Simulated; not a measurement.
# HfC (Fm-3m): heat capacity C_V against temperature, fitted and tested on a withheld row

The database entry behind the starting cell differs from later determinations by our own check (about 0.2 % long), so it need not match the best structure at ambient conditions.

System: HfC (Fm-3m), 1 Hf and 1 C in the cell. Cell as run: a = 3.258, b = 3.258, c = 3.258 Å, angles 60.0, 60.0, 60.0°, 2 atoms. From the study “Lattice dynamics of HfC (Fm-3m)”.

Method: DFT PBEsol, scalar-relativistic, plane waves, PAW; PAW set soft_1. Settings shared by all rows: cutoff 420 eV, 16×16×16 k-mesh, 4×4×4 q-mesh, Methfessel-Paxton occupations, smearing width 0.2 eV, PAW set soft 1. Spin-orbit coupling is left out, which can matter for the heavy elements here. These are harmonic frequencies at zero temperature: anharmonic shifts, linewidths and thermal expansion are left out.

Harmonic thermodynamic functions per atom, from the density of states. Interpolated from a 4×4×4 q mesh.

Results; the value marked ? is withheld:

```
temperature (K)  heat capacity C_V (J/mol-atom/K)
              0                              0.00
             50                              3.06
            100                              8.41
            200                             14.76
            300                             18.77
            400                             20.98
            500                             22.24
            600                             22.99
            700                             23.48
            800                             23.80
            900                                 ?
           1000                             24.20
```

**Question.** Choose a law, fit it, and give the withheld heat capacity C_V (temperature = 900 K).

**Law.** At high temperature the harmonic heat capacity approaches 3R as C_V = 3R (1 − Θ²/20T²), a straight line in 1/T², with Θ the second-moment Debye temperature. Only rows above 0.85 × 3R are used. In symbols, C_V = c0 + c1 (10⁴/T²), with heat capacity C_V in J/mol-atom/K.

**Fit.** Least squares on 5 rows: the means are 0.0227622 for 10⁴/T² and 23.342 for the value; the sums about the means are Sxx = 5.4166e-4 and Sxy = -0.0353053. So c1 = Sxy/Sxx = -65.1803 and c0 = 23.342 − c1 × 0.0227622 = 24.8256.

```
temperature (K)    10⁴/T²  computed     fit  computed − fit
            500      0.04     22.24  22.218           0.022
            600  0.027778     22.99  23.015          -0.025
            700  0.020408     23.48  23.495          -0.015
            800  0.015625     23.80  23.807          -0.007
           1000      0.01     24.20  24.174           0.026
```

The intercept, 24.83, stands against 3R = 24.94 J/(mol K). From the slope, Θ = √(−20 × 10⁴ c1 / c0) = 725 K. The 1/T⁴ term that the line leaves out flattens the slope, so this Θ is somewhat low.

**Prediction.** At temperature = 900 K, 10⁴/T² = 0.012346, so the law predicts 24.021 J/mol-atom/K. The computed value is 24.03 J/mol-atom/K, 0.009 above the prediction (under 0.1 % of it). The row lies between fitted rows, so this is an interpolation. The miss is smaller than the rms residual of the fit, 0.020.

Measured cost: 6.4 min on 4 threads of Arm Neoverse V2, shared host (DFPT phonons, PBEsol, HfC, 2 atoms, k-mesh 16×16×16, cutoff 420 eV, q-mesh 4×4×4).

[Logs are printed without paths, hosts, clocks, repeated set-up lines and the standing remarks that a program may print on its own settings, such as how far it seeks lower states.]

[Hosts, paths, dates, database ids (printed as entryN), source tags and the programs' standing remarks are cut or masked in the printed files.]
